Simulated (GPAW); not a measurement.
An input for GPAW 26.7.0 (CsPbBr3 (Pm-3m)):

```python
import json
import numpy as np
from gpaw.mpi import world
from gpaw import GPAW

calc = GPAW('gs.gpw').fixed_density(kpts={'size': (4, 4, 4), 'gamma': True},
    parallel={'domain': 1, 'band': 1},
    txt='nscf.txt')
calc.diagonalize_full_hamiltonian(nbands=352)
calc.write('full.gpw', mode='all')
res = {}
kpts = calc.get_ibz_k_points()
res['kpts'] = kpts
res['eigenvalues'] = [calc.get_eigenvalues(kpt=k) for k in range(len(kpts))]
res['n_electrons'] = calc.get_number_of_electrons()

if world.rank == 0:
    with open('result.json', 'w') as f:
        json.dump(res, f, default=lambda x: x.tolist())
```

```sh
mpirun -n 8 gpaw python run.py
```

The stored states that it reads are on a 4×4×4 mesh. It takes space group Pm-3m (No. 221, cubic). The conventional cell has a = 5.949 Å, b = 5.949 Å, c = 5.949 Å, α = 90.00°, β = 90.00°, γ = 90.00°. Nearest to Cs lie 12 Br at 4.21 Å. Nearest to Pb lie 6 Br at 2.97 Å. Nearest to Br lie 2 Pb at 2.97 Å and 4 Cs at 4.21 Å. Farther neighbours and most contacts between anions are not listed.

**Question.** Estimate wall time and host memory on 8 MPI ranks of Intel Xeon Platinum 8488C (Sapphire Rapids), shared host.

It took 1.9 min; on shared hardware allow 56 s to 3.7 min. Peak host memory was 12 GiB.

[Paths, hosts, dates, memory and timing lines, banners, echoed tables and standing remarks are left out of the program output.]

[Logs are printed without paths, hosts, clocks, repeated set-up lines and the standing remarks that a program may print on its own settings, such as how far it seeks lower states.]

[Runs of the session that timed out or met a known fault of the program may be left out.]

[Hosts, paths, dates, database ids (printed as entryN), source tags and the programs' standing remarks are cut or masked in the printed files.]
